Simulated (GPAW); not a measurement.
# LiF (Griceite): plasmons and their dispersion

Aim: the loss function of LiF (Griceite) against energy and momentum transfer, as electron energy-loss or inelastic X-ray scattering sees it.

Method: DFT, PBE, plane-wave PAW (GPAW data sets), scalar-relativistic, RPA, finite momentum transfer, in GPAW 26.7.0.

## 1. Starting point

It takes space group Fm-3m (No. 225, cubic). The conventional cell has a = 4.028 Å, b = 4.028 Å, c = 4.028 Å, α = 90.00°, β = 90.00°, γ = 90.00°. F has 6 Li at 2.01 Å nearest. Nearest to Li lie 6 F at 2.01 Å. Farther neighbours and most contacts between anions are not listed.

Coordinates:

```
F Li
1.0
     0.00000    2.01400    2.01400
     2.01400    0.00000    2.01400
     2.01400    2.01400    0.00000
F Li
1 1
Direct
  0.50000 0.50000 0.50000
  0.00000 0.00000 0.00000
```

## 2. Loss at finite momentum

The inverse dielectric function at finite momentum is what electrons and inelastic X-rays measure.

Input file eels.py:

```python
import numpy as np
from gpaw.response.df import DielectricFunction

df = DielectricFunction('full.gpw', frequencies={'type': 'nonlinear', 'domega0': 0.03, 'omega2': 8},
                        ecut=50,
                        eta=0.15,
                        nbands=15,
                        txt='df.txt')
for i, q_c in enumerate([[0.0666666667, 0.0000000000, 0.0000000000], [0.1333333333, 0.0000000000, 0.0000000000], [0.2000000000, 0.0000000000, 0.0000000000], [0.2666666667, 0.0000000000, 0.0000000000], [0.3333333333, 0.0000000000, 0.0000000000], [0.4000000000, 0.0000000000, 0.0000000000]]):
    df.get_eels_spectrum(xc='RPA', q_c=np.array(q_c), filename=f'eels_{i}.csv')
```

On the command line:

```console
OMP_NUM_THREADS=1 python eels.py
```

Numbers of over 12 decimals in the logs are rounded to 6 here.

The log of the run:

```text
Using integrator: PointIntegrator
NonLinearFrequencyDescriptor(from 0.000 to 66.562 eV, 500 points)
Nonperiodic BCs:  [False False False]
Using integrator: PointIntegrator
NonLinearFrequencyDescriptor(from 0.000 to 66.562 eV, 500 points)
Nonperiodic BCs:  [False False False]

Calculating chi0 body with:
    Ground state adapter containing:
    Number of spins: 1
    Number of kpoints: 3375
    Number of irreducible kpoints: 120
    Number of completely occupied states: 4
    Number of partially occupied states: 4

    Linear response parametrization:
    q_c: [0.0666666667, 0.0, 0.0]
    Number of frequency points: 500
    Planewave cutoff: 50.0
    Number of bands: 15
    Number of planewaves: 15
    Broadening (eta): 0.15

Integrating chi0 body.

Symmetries of q_c:
    Direct symmetries (Uq -> q): 6
    Indirect symmetries (TUq -> q): 0
In total 6 allowed symmetries.

680 groups of equivalent kpoints. 79.851852% reduction.

Integral kind: spectral function
```

Wall time 21 s (1 thread of Intel Xeon Platinum 8375C at 2.90GHz (Ice Lake), shared host); peak memory 0.18 GiB.

This step gave:

| Property | Result |
| --- | --- |
| centre of weight of the strongest loss peak in the window | 23.70 eV |

The loss function −Im 1/ε(q,E) has structure finer than the step of the table below, so its rows give means over 1 eV, whole bins alone (the curve runs from 0 to 31.9 eV). Peaks (eV: height): q = 0.18 Å⁻¹ 13.4: 0.494, 23.6: 2.77; q = 0.36 Å⁻¹ 23.6: 2.77; q = 0.54 Å⁻¹ 23.6: 2.70; q = 0.72 Å⁻¹ 23.6: 2.47; q = 0.90 Å⁻¹ 23.6: 2.28.

The momentum lies along (-0.58, 0.58, 0.58). Table of loss function −Im 1/ε(q,E) by energy loss; means over each step:

```csv
energy loss (eV),q = 0.18 Å⁻¹,q = 0.36 Å⁻¹,q = 0.54 Å⁻¹,q = 0.72 Å⁻¹,q = 0.90 Å⁻¹,q = 1.08 Å⁻¹
1,3.4e-4,3.3e-4,3.0e-4,2.8e-4,2.5e-4,2.2e-4
2,7.0e-4,6.7e-4,6.2e-4,5.7e-4,5.1e-4,4.4e-4
3,0.00109,0.00105,9.7e-4,8.9e-4,7.9e-4,6.8e-4
4,0.00156,0.00149,0.00138,0.00125,0.00111,9.5e-4
5,0.00214,0.00203,0.00188,0.00169,0.00149,0.00127
6,0.00292,0.00276,0.00253,0.00226,0.00197,0.00167
7,0.00413,0.00386,0.00348,0.00305,0.00262,0.00218
8,0.00650,0.00588,0.00511,0.00434,0.00361,0.00292
9,0.0230,0.0161,0.0102,0.00727,0.00550,0.00417
10,0.0803,0.0706,0.0540,0.0312,0.0138,0.00751
11,0.154,0.135,0.113,0.0938,0.0673,0.0352
12,0.310,0.289,0.244,0.190,0.143,0.104
13,0.428,0.410,0.380,0.331,0.258,0.179
14,0.439,0.428,0.411,0.388,0.342,0.270
15,0.271,0.269,0.267,0.270,0.268,0.257
16,0.160,0.176,0.202,0.226,0.241,0.233
17,0.257,0.274,0.283,0.291,0.296,0.263
18,0.348,0.332,0.311,0.283,0.275,0.258
19,0.228,0.228,0.231,0.234,0.238,0.232
20,0.309,0.290,0.273,0.261,0.259,0.248
21,0.374,0.392,0.401,0.400,0.404,0.395
22,0.359,0.375,0.402,0.427,0.443,0.451
23,1.42,1.39,1.32,1.23,1.13,1.06
24,2.18,2.12,2.03,1.87,1.71,1.53
25,1.14,1.04,0.927,0.809,0.709,0.628
26,0.823,0.757,0.654,0.558,0.482,0.414
27,0.644,0.615,0.561,0.492,0.425,0.356
28,0.591,0.550,0.508,0.461,0.413,0.357
29,0.494,0.481,0.461,0.421,0.383,0.336
30,0.461,0.465,0.447,0.417,0.391,0.353
31,0.463,0.463,0.463,0.459,0.460,0.437
```

## 3. What came out

```json
{
 "centre of weight of the strongest loss peak in the window (loss at finite momentum, q = 0.18 per Å)": "23.7 eV"
}
```

At q = 0.18 Å⁻¹ the loss function has distinct maxima near 13.5 eV, 17.7 eV and 23.6 eV. Loss at finite momentum: the centre of weight of the main loss peak, taken over the points above half height, moves from 23.7 eV at q = 0.18 Å⁻¹ to 23.6 eV at 1.08 Å⁻¹. Heights and fine structure depend on the k-mesh and the broadening typed. The window ends at 32 eV, and stronger loss can lie above it. Excitons are missing, and the PBE gap shifts the onset of loss.

[Machine, clock and banner lines and Python warnings are left out of the logs.]

[Logs are printed without paths, hosts, clocks, repeated set-up lines and the standing remarks that a program may print on its own settings, such as how far it seeks lower states.]

[Hosts, paths, dates, database ids (printed as entryN), source tags and the programs' standing remarks are cut or masked in the printed files.]
